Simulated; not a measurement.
The compound is NaTiS2 (P-3m1).

```
Na Ti S
1.0
    -2.51545    2.51545    0.00000
     2.51545    0.00000   -2.51545
    -3.88027   -3.88027   -3.88027
Na Ti S
1 1 2
Direct
  0.00000 0.00000 0.50000
  0.00000 0.00000 0.00000
  0.66667 0.33333 0.78894
  0.33333 0.66667 0.21106
```

The cell and positions are those that the Materials Project relaxed with its own functionals (PBE, PBE+U or r2SCAN), kept fixed. PAW set soft_2, made with PBE.

A constrained-RPA run (non-magnetic LDA; Ti t2g, bands v1 to c2, 6×6×4 mesh, medium accuracy) builds 3 functions on bands 1.8 eV wide, with 1.0 electrons in the window. The bare on-site interaction is 13.1 eV and the bare J 0.44 eV.

Estimate U, U′ and J.

On the Ti t2g shell, U = 2.40 eV (18 % of the bare value), U′ = 1.72 eV, J = 0.33 eV.

The parent state is non-magnetic and the interaction static (zero frequency); U depends on the window and the orbitals, so it belongs to this model alone.

Run time: 3.3 min on 4 threads of Arm Neoverse V2, shared host (SCF and constrained RPA, LDA, NaTiS2, 4 atoms, k-mesh 12×12×4, cutoff 420 eV, screening k-mesh 6×6×4).

[Paths, hosts, dates, memory and timing lines, banners, echoed tables and standing remarks are left out of the program output.]

[Logs are printed without paths, hosts, clocks, repeated set-up lines and the standing remarks that a program may print on its own settings, such as how far it seeks lower states.]

[Runs of the session that timed out or met a known fault of the program may be left out.]

[Hosts, paths, dates, database ids (printed as entryN), source tags and the programs' standing remarks are cut or masked in the printed files.]
